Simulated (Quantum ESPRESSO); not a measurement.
# Tuning a hybrid functional on C (Diamond), part 2 of 3

How does the gap of C (Diamond) depend on the share of exact exchange in a hybrid functional?

Quantum ESPRESSO 7.5; DFT PBE, scalar-relativistic, plane waves, PseudoDojo norm-conserving pseudopotentials, table sr-pbe-0.4.1-standard (the session's first sound run).

So far, gap on the ground-state mesh (eV): step 2 (ground state) 4.21.

## (3) Hybrid run, α = 0.01

A share α of the semilocal exchange (in the screened form, of its short-range part) is replaced by exact exchange; cell, mesh and files are the same in all hybrid runs, which are listed by α.

This step: DFT HSE-type hybrid, scalar-relativistic, plane waves, PseudoDojo norm-conserving pseudopotentials, table sr-pbe-0.4.1-standard (Quantum ESPRESSO 7.5).

Input file scf.in:

```
 &control
    calculation='scf',
    prefix='x',
    outdir='./tmp',
    pseudo_dir='./pseudo',
    tprnfor=.false.,
    tstress=.false.,
 /
 &system
    ibrav=0,
    nat=2,
    ntyp=1,
    ecutwfc=82.0,
    input_dft='hse',
    occupations='fixed',
    nbnd=6,
    nqx1=4,
    nqx2=4,
    nqx3=4,
    ecutfock=123,
    exx_fraction=0.01,
 /
 &electrons
    conv_thr=1.0d-08,
    mixing_beta=0.7,
    electron_maxstep=100,
 /
ATOMIC_SPECIES
 C      12.0110  C.upf
CELL_PARAMETERS angstrom
     0.000000000    1.783370000    1.783370000
     1.783370000    0.000000000    1.783370000
     1.783370000    1.783370000    0.000000000
ATOMIC_POSITIONS crystal
 C      0.500000000   0.500000000   0.500000000
 C      0.750000000   0.750000000   0.750000000
K_POINTS automatic
 8 8 8 0 0 0
```

On the command line:

```console
$ OMP_NUM_THREADS=1 mpirun -n 8 pw.x -nk 8 -in scf.in > scf.out
```

The log of the run:

```text
[banner, memory and clock lines left out]
Program PWSCF v.7.5

     IMPORTANT: XC functional enforced from input :
     Exchange-correlation= HSE
                           (   1   4  12   4   0   0   0)
     EXX-fraction              =        0.25
     Any further DFT definition will be discarded
     Please, verify this is what you really want

     EXX fraction changed:   0.01
     Message from routine setup :
     BEWARE: nonlinear core correction is not consistent with hybrid XC
     Message from routine setup:
     using ibrav=0 with symmetry is DISCOURAGED, use correct ibrav instead

     EXX: q-point mesh:     4    4    4
     EXX: setup a grid of 512 q-points centered on each k-point
     (set verbosity='high' to see the list)

     G-vector sticks info

     bravais-lattice index     =            0
     lattice parameter (alat)  =       4.7660  a.u.
     unit-cell volume          =      76.5510 (a.u.)^3
     number of atoms/cell      =            2
     number of atomic types    =            1
     number of electrons       =         8.00
     number of Kohn-Sham states=            6
     kinetic-energy cutoff     =      82.0000  Ry
     charge density cutoff     =     328.0000  Ry
     cutoff for Fock operator  =     123.0000  Ry
     scf convergence threshold =      1.0E-08
     mixing beta               =       0.7000
     number of iterations used =            8  plain     mixing
     Exchange-correlation= HSE
                           (   1   4  12   4   0   0   0)
     EXX-fraction              =        0.01

     celldm(1)=   4.766014  celldm(2)=   0.000000  celldm(3)=   0.000000
     celldm(4)=   0.000000  celldm(5)=   0.000000  celldm(6)=   0.000000

     crystal axes: (cart. coord. in units of alat)
               a(1) = (   0.000000   0.707107   0.707107 )
               a(2) = (   0.707107   0.000000   0.707107 )
               a(3) = (   0.707107   0.707107   0.000000 )

     reciprocal axes: (cart. coord. in units 2 pi/alat)
               b(1) = ( -0.707107  0.707107  0.707107 )
               b(2) = (  0.707107 -0.707107  0.707107 )
               b(3) = (  0.707107  0.707107 -0.707107 )

     PseudoPot. # 1 for C  read from file:
     ./pseudo/C.upf
     Pseudo is Norm-conserving + core correction, Zval =  4.0
     Using radial grid of 1248 points,  4 beta functions with:
                l(1) =   0
                l(2) =   0
                l(3) =   1
                l(4) =   1

     atomic species   valence    mass     pseudopotential
     C                 4.00    12.01100     C ( 1.00)

     48 Sym. Ops., with inversion, found (24 have fractional translation)

   Cartesian axes

     site n.     atom                  positions (alat units)
         1        C      tau(   1) = (   0.7071068   0.7071068   0.7071068  )
         2        C      tau(   2) = (   1.0606602   1.0606602   1.0606602  )

     number of k points=    29
                       cart. coord. in units 2pi/alat
        k(    1) = (   0.0000000   0.0000000   0.0000000), wk =   0.0039062
        k(    2) = (   0.0883883   0.0883883  -0.0883883), wk =   0.0312500
        k(    3) = (   0.1767767   0.1767767  -0.1767767), wk =   0.0312500
        k(    4) = (   0.2651650   0.2651650  -0.2651650), wk =   0.0312500
        k(    5) = (  -0.3535534  -0.3535534   0.3535534), wk =   0.0156250
        k(    6) = (   0.1767767   0.0000000   0.0000000), wk =   0.0234375
        k(    7) = (   0.2651650   0.0883883  -0.0883883), wk =   0.0937500
        k(    8) = (   0.3535534   0.1767767  -0.1767767), wk =   0.0937500
        k(    9) = (  -0.2651650  -0.4419417   0.4419417), wk =   0.0937500
        k(   10) = (  -0.1767767  -0.3535534   0.3535534), wk =   0.0937500
        k(   11) = (  -0.0883883  -0.2651650   0.2651650), wk =   0.0937500
        k(   12) = (   0.0000000  -0.1767767   0.1767767), wk =   0.0468750
        k(   13) = (   0.3535534   0.0000000   0.0000000), wk =   0.0234375
        k(   14) = (   0.4419417   0.0883883  -0.0883883), wk =   0.0937500
        k(   15) = (  -0.1767767  -0.5303301   0.5303301), wk =   0.0937500
        k(   16) = (  -0.0883883  -0.4419417   0.4419417), wk =   0.0937500
[...]
k(   22) = (   0.3535534   0.1767767   0.0000000), wk =   0.0937500
        k(   23) = (  -0.2651650  -0.4419417   0.6187184), wk =   0.1875000
        k(   24) = (  -0.1767767  -0.3535534   0.5303301), wk =   0.0937500
        k(   25) = (  -0.1767767  -0.5303301   0.7071068), wk =   0.0937500
        k(   26) = (  -0.0883883  -0.4419417   0.6187184), wk =   0.1875000
        k(   27) = (   0.0000000  -0.3535534   0.5303301), wk =   0.0937500
        k(   28) = (  -0.7071068   0.1767767  -0.0000000), wk =   0.0468750
        k(   29) = (  -0.7071068   0.3535534   0.0000000), wk =   0.0234375

     Dense  grid:     7727 G-vectors     FFT dimensions: (  32,  32,  32)

     EXX: ACE will be initialized later

     Initial potential from superposition of free atoms

     starting charge       7.9999, renormalised to       8.0000
     Starting wfcs are    8 randomized atomic wfcs

     per-process dynamical memory:     9.7 Mb

     Self-consistent Calculation

     iteration #  1     ecut=    82.00 Ry     beta= 0.70
     Davidson diagonalization with overlap
     ethr =  1.00E-02,  avg # of iterations =  3.0

     total energy              =     -24.06854874 Ry
     estimated scf accuracy    <       0.11040303 Ry

     iteration #  2     ecut=    82.00 Ry     beta= 0.70
     Davidson diagonalization with overlap
     ethr =  1.38E-03,  avg # of iterations =  1.3

     total energy              =     -24.07479640 Ry
     estimated scf accuracy    <       0.00316728 Ry

     iteration #  3     ecut=    82.00 Ry     beta= 0.70
     Davidson diagonalization with overlap
     ethr =  3.96E-05,  avg # of iterations =  5.0

     total energy              =     -24.07566316 Ry
     estimated scf accuracy    <       0.00007794 Ry

     iteration #  4     ecut=    82.00 Ry     beta= 0.70
     Davidson diagonalization with overlap
     ethr =  9.74E-07,  avg # of iterations =  4.7

     total energy              =     -24.07568845 Ry
     estimated scf accuracy    <       0.00000743 Ry

     iteration #  5     ecut=    82.00 Ry     beta= 0.70
     Davidson diagonalization with overlap
     ethr =  9.29E-08,  avg # of iterations =  2.2

     total energy              =     -24.07568951 Ry
     estimated scf accuracy    <       0.00000003 Ry

     iteration #  6     ecut=    82.00 Ry     beta= 0.70
     Davidson diagonalization with overlap
     ethr =  3.51E-10,  avg # of iterations =  4.4

[...]
k =-0.0884-0.4419 0.6187 (   961 PWs)   bands (ev):

[...]
k = 0.0000-0.3536 0.5303 (   962 PWs)   bands (ev):

[...]
k =-0.7071 0.1768-0.0000 (   968 PWs)   bands (ev):

[...]
k =-0.7071 0.3536 0.0000 (   952 PWs)   bands (ev):

[...]
highest occupied, lowest unoccupied level (ev):    13.3594   17.5485

!    total energy              =     -24.07568958 Ry
     estimated scf accuracy    <          2.9E-09 Ry

     convergence has been achieved in   6 iterations

     Using ACE for calculation of exact exchange

     EXX grid:     1807 G-vectors     FFT dimensions: (  20,  20,  20)
     ACE projected onto     6 (nbndproj) and applied to     6 (nbnd) bands

     EXX: now go back to refine exchange calculation

     per-process dynamical memory:   400.0 Mb

     Self-consistent Calculation

     iteration #  1     ecut=    82.00 Ry     beta= 0.70
     Davidson diagonalization with overlap
     ethr =  3.51E-10,  avg # of iterations =  6.7

     total energy              =     -24.06199887 Ry
     estimated scf accuracy    <       0.00000115 Ry

     iteration #  2     ecut=    82.00 Ry     beta= 0.70
     Davidson diagonalization with overlap
     ethr =  1.44E-08,  avg # of iterations =  1.1

     total energy              =     -24.06199893 Ry
     estimated scf accuracy    <       0.00000004 Ry

     iteration #  3     ecut=    82.00 Ry     beta= 0.70
     Davidson diagonalization with overlap
     ethr =  4.77E-10,  avg # of iterations =  2.0

     End of self-consistent calculation

          k = 0.0000 0.0000 0.0000 (   941 PWs)   bands (ev):

[...]
k = 0.0884 0.0884-0.0884 (   950 PWs)   bands (ev):

[...]
k = 0.1768 0.1768-0.1768 (   947 PWs)   bands (ev):

[...]
k = 0.2652 0.2652-0.2652 (   947 PWs)   bands (ev):

[...]
k =-0.3536-0.3536 0.3536 (   960 PWs)   bands (ev):

[...]
k = 0.1768 0.0000 0.0000 (   945 PWs)   bands (ev):

[...]
k = 0.2652 0.0884-0.0884 (   955 PWs)   bands (ev):

[...]
k = 0.3536 0.1768-0.1768 (   956 PWs)   bands (ev):

[...]
k =-0.2652-0.4419 0.4419 (   960 PWs)   bands (ev):

[...]
k =-0.1768-0.3536 0.3536 (   958 PWs)   bands (ev):

[...]
k =-0.0884-0.2652 0.2652 (   960 PWs)   bands (ev):

[...]
k = 0.0000-0.1768 0.1768 (   953 PWs)   bands (ev):

[...]
k = 0.3536 0.0000 0.0000 (   982 PWs)   bands (ev):

[...]
k = 0.4419 0.0884-0.0884 (   964 PWs)   bands (ev):

[...]
k =-0.1768-0.5303 0.5303 (   963 PWs)   bands (ev):

[...]
k = 0.0000-0.3536 0.3536 (   959 PWs)   bands (ev):

[...]
k = 0.5303-0.0000 0.0000 (   970 PWs)   bands (ev):

[...]
k = 0.0000-0.5303 0.5303 (   967 PWs)   bands (ev):

[...]
k =-0.7071 0.0000 0.0000 (   982 PWs)   bands (ev):

[...]
k = 0.3536 0.1768 0.0000 (   961 PWs)   bands (ev):

[...]
k = 0.0000-0.3536 0.5303 (   962 PWs)   bands (ev):

[...]
k =-0.7071 0.1768-0.0000 (   968 PWs)   bands (ev):

[...]
k =-0.7071 0.3536 0.0000 (   952 PWs)   bands (ev):

[...]
highest occupied, lowest unoccupied level (ev):    13.3388   17.5711

!    total energy              =     -24.06199894 Ry
     estimated scf accuracy    <          1.1E-09 Ry

     convergence has been achieved in   3 iterations

     Using ACE for calculation of exact exchange
     ACE projected onto     6 (nbndproj) and applied to     6 (nbnd) bands

     total energy              =     -24.06199896 Ry
     Harris-Foulkes estimate   =     -24.06199896 Ry
     est. exchange err (dexx)  =       0.00000002 Ry
     - averaged Fock potential =       0.10905125 Ry
     + Fock energy (ACE)       =      -0.05452700 Ry

     EXX: now go back to refine exchange calculation

     per-process dynamical memory:   400.3 Mb

     Self-consistent Calculation

     iteration #  1     ecut=    82.00 Ry     beta= 0.70
     Davidson diagonalization with overlap
     ethr =  4.77E-10,  avg # of iterations =  1.2

     Threshold (ethr) on eigenvalues was too large:
     Diagonalizing with lowered threshold

     Davidson diagonalization with overlap
     ethr =  2.57E-13,  avg # of iterations =  5.1

     End of self-consistent calculation

          k = 0.0000 0.0000 0.0000 (   941 PWs)   bands (ev):

[...]
k = 0.0884 0.0884-0.0884 (   950 PWs)   bands (ev):

[...]
k = 0.1768 0.1768-0.1768 (   947 PWs)   bands (ev):

[...]
k = 0.2652 0.2652-0.2652 (   947 PWs)   bands (ev):

[...]
k = 0.1768 0.0000 0.0000 (   945 PWs)   bands (ev):

[...]
k = 0.2652 0.0884-0.0884 (   955 PWs)   bands (ev):

[...]
k = 0.3536 0.1768-0.1768 (   956 PWs)   bands (ev):

[...]
k =-0.0884-0.2652 0.2652 (   960 PWs)   bands (ev):

[...]
k = 0.0000-0.1768 0.1768 (   953 PWs)   bands (ev):

[...]
k = 0.3536 0.0000 0.0000 (   982 PWs)   bands (ev):

[...]
k = 0.4419 0.0884-0.0884 (   964 PWs)   bands (ev):

[...]
k =-0.1768-0.5303 0.5303 (   963 PWs)   bands (ev):

[...]
k =-0.0884-0.4419 0.4419 (   965 PWs)   bands (ev):

[...]
k = 0.0000-0.3536 0.3536 (   959 PWs)   bands (ev):

[...]
k = 0.5303-0.0000 0.0000 (   970 PWs)   bands (ev):

[...]
k =-0.0884-0.6187 0.6187 (   967 PWs)   bands (ev):

[...]
k = 0.0000-0.5303 0.5303 (   967 PWs)   bands (ev):

[...]
k =-0.7071 0.0000 0.0000 (   982 PWs)   bands (ev):

[...]
k = 0.3536 0.1768 0.0000 (   961 PWs)   bands (ev):

    -5.3891   6.7914   7.8100  10.4339  20.0092  23.4911

          k =-0.2652-0.4419 0.6187 (   960 PWs)   bands (ev):

    -3.3566   3.4392   7.0256   9.2332  21.4145  23.0893

          k =-0.1768-0.3536 0.5303 (   960 PWs)   bands (ev):

    -1.4301   0.9110   6.9895   8.6234  21.7518  22.9012

          k =-0.1768-0.5303 0.7071 (   952 PWs)   bands (ev):

    -2.6570   4.2740   6.3074   7.3650  19.7648  22.0561

          k =-0.0884-0.4419 0.6187 (   961 PWs)   bands (ev):

    -0.4563   2.1091   4.8830   6.9553  20.9802  24.3593

          k = 0.0000-0.3536 0.5303 (   962 PWs)   bands (ev):

    -1.2505   2.8738   4.4257   7.8340  21.8215  24.2233

          k =-0.7071 0.1768-0.0000 (   968 PWs)   bands (ev):

     0.8438   0.8438   5.9839   5.9839  20.3219  20.3219

          k =-0.7071 0.3536 0.0000 (   952 PWs)   bands (ev):

     1.2980   1.2980   4.9747   4.9747  24.0818  24.0818

     highest occupied, lowest unoccupied level (ev):    13.3389   17.5712

!    total energy              =     -24.06199896 Ry
     estimated scf accuracy    <          9.1E-12 Ry

     convergence has been achieved in   1 iterations

     Using ACE for calculation of exact exchange
     ACE projected onto     6 (nbndproj) and applied to     6 (nbnd) bands

!!   total energy              =     -24.06199896 Ry
     Harris-Foulkes estimate   =     -24.06199896 Ry
     est. exchange err (dexx)  =          8.9E-11 Ry
     - averaged Fock potential =       0.10905400 Ry
     + Fock energy (ACE)       =      -0.05452700 Ry

     EXX self-consistency reached

     XML data file, charge density, pseudopotentials, collected wavefunctions
```

Elapsed: 5.4 s, on 8 MPI ranks of Arm Neoverse V1, shared host; peak memory 0.42 GiB.

This step gave:

```yaml
free_energy: -327.3802 eV
energy_per_atom: -163.6901 eV
gap_on_the_mesh_of_this_run: 4.232 eV
```

At α = 0.01 the gap is 4.232 eV.

## (4) Hybrid run, α = 0.05

Against step 3, at the same geometry, the exact exchange changes.

Changes to scf.in since step 3:

```diff
@@ -20,3 +20,3 @@
     ecutfock=123,
-    exx_fraction=0.01,
+    exx_fraction=0.05,
  /
```

The log of the run:

```text
[banner, memory and clock lines left out]
Program PWSCF v.7.5

     IMPORTANT: XC functional enforced from input :
     Exchange-correlation= HSE
                           (   1   4  12   4   0   0   0)
     EXX-fraction              =        0.25
     Any further DFT definition will be discarded
     Please, verify this is what you really want

     EXX fraction changed:   0.05
     Message from routine setup :
     BEWARE: nonlinear core correction is not consistent with hybrid XC
[...]
estimated scf accuracy    <          3.4E-09 Ry

     convergence has been achieved in   1 iterations

     Using ACE for calculation of exact exchange
     ACE projected onto     6 (nbndproj) and applied to     6 (nbnd) bands

!!   total energy              =     -24.00734970 Ry
     Harris-Foulkes estimate   =     -24.00734971 Ry
     est. exchange err (dexx)  =          2.7E-09 Ry
     - averaged Fock potential =       0.54537346 Ry
     + Fock energy (ACE)       =      -0.27268764 Ry

     EXX self-consistency reached

     XML data file, charge density, pseudopotentials, collected wavefunctions
```

The job ended after 5.4 s (8 MPI ranks; peak memory 0.42 GiB; 43 s of CPU time).

At α = 0.05 the gap is 4.406 eV, +173 meV from α = 0.01.

## (5) Hybrid run, α = 0.1

The geometry of step 4 again, with the exact exchange changed.

Changes to scf.in since step 4:

```diff
@@ -20,3 +20,3 @@
     ecutfock=123,
-    exx_fraction=0.05,
+    exx_fraction=0.1,
  /
```

The log of the run:

```text
[banner, memory and clock lines left out]
Program PWSCF v.7.5

     IMPORTANT: XC functional enforced from input :
     Exchange-correlation= HSE
                           (   1   4  12   4   0   0   0)
     EXX-fraction              =        0.25
     Any further DFT definition will be discarded
     Please, verify this is what you really want

     EXX fraction changed:   0.10
     Message from routine setup :
     BEWARE: nonlinear core correction is not consistent with hybrid XC
[...]
estimated scf accuracy    <          1.3E-10 Ry

     convergence has been achieved in   1 iterations

     Using ACE for calculation of exact exchange
     ACE projected onto     6 (nbndproj) and applied to     6 (nbnd) bands

!!   total energy              =     -23.93929014 Ry
     Harris-Foulkes estimate   =     -23.93929014 Ry
     est. exchange err (dexx)  =          2.0E-09 Ry
     - averaged Fock potential =       1.09101320 Ry
     + Fock energy (ACE)       =      -0.54550751 Ry

     EXX self-consistency reached

     XML data file, charge density, pseudopotentials, collected wavefunctions
```

Wall time 6.9 s (8 MPI ranks); peak memory 0.42 GiB.

At α = 0.1 the gap is 4.624 eV, +218 meV from α = 0.05.

## (6) Hybrid run, α = 0.15

Against step 5, at the same geometry, the exact exchange changes.

Changes to scf.in since step 5:

```diff
@@ -20,3 +20,3 @@
     ecutfock=123,
-    exx_fraction=0.1,
+    exx_fraction=0.15,
  /
```

The log of the run:

```text
[banner, memory and clock lines left out]
Program PWSCF v.7.5

     IMPORTANT: XC functional enforced from input :
     Exchange-correlation= HSE
                           (   1   4  12   4   0   0   0)
     EXX-fraction              =        0.25
     Any further DFT definition will be discarded
     Please, verify this is what you really want

     EXX fraction changed:   0.15
     Message from routine setup :
     BEWARE: nonlinear core correction is not consistent with hybrid XC
[...]
estimated scf accuracy    <          5.4E-10 Ry

     convergence has been achieved in   1 iterations

     Using ACE for calculation of exact exchange
     ACE projected onto     6 (nbndproj) and applied to     6 (nbnd) bands

!!   total energy              =     -23.87150641 Ry
     Harris-Foulkes estimate   =     -23.87150641 Ry
     est. exchange err (dexx)  =          8.8E-09 Ry
     - averaged Fock potential =       1.63690523 Ry
     + Fock energy (ACE)       =      -0.81845524 Ry

     EXX self-consistency reached

     XML data file, charge density, pseudopotentials, collected wavefunctions
```

The job ended after 6.9 s (8 MPI ranks; peak memory 0.42 GiB).

At α = 0.15 the gap is 4.844 eV, +220 meV from α = 0.1.

## (7) Hybrid run, α = 0.2

The geometry of step 6 again, with the exact exchange changed.

Changes to scf.in since step 6:

```diff
@@ -20,3 +20,3 @@
     ecutfock=123,
-    exx_fraction=0.15,
+    exx_fraction=0.2,
  /
```

The log of the run:

```text
[banner, memory and clock lines left out]
Program PWSCF v.7.5

     IMPORTANT: XC functional enforced from input :
     Exchange-correlation= HSE
                           (   1   4  12   4   0   0   0)
     EXX-fraction              =        0.25
     Any further DFT definition will be discarded
     Please, verify this is what you really want

     EXX fraction changed:   0.20
     Message from routine setup :
     BEWARE: nonlinear core correction is not consistent with hybrid XC
[...]
estimated scf accuracy    <          3.1E-11 Ry

     convergence has been achieved in   1 iterations

     Using ACE for calculation of exact exchange
     ACE projected onto     6 (nbndproj) and applied to     6 (nbnd) bands

!!   total energy              =     -23.80399416 Ry
     Harris-Foulkes estimate   =     -23.80399416 Ry
     est. exchange err (dexx)  =          3.9E-09 Ry
     - averaged Fock potential =       2.18306039 Ry
     + Fock energy (ACE)       =      -1.09153117 Ry

     EXX self-consistency reached

     XML data file, charge density, pseudopotentials, collected wavefunctions
```

Run time: 8.4 s. Hardware: 8 MPI ranks; peak memory 0.42 GiB; 66 s of CPU time.

At α = 0.2 the gap is 5.066 eV, +222 meV from α = 0.15.

(Part 2 of 3 ends here.)

[Launcher and loader lines and one remark on files are left out of these logs.]

[Logs are printed without paths, hosts, clocks, repeated set-up lines and the standing remarks that a program may print on its own settings, such as how far it seeks lower states.]

[Hosts, paths, dates, database ids (printed as entryN), source tags and the programs' standing remarks are cut or masked in the printed files.]
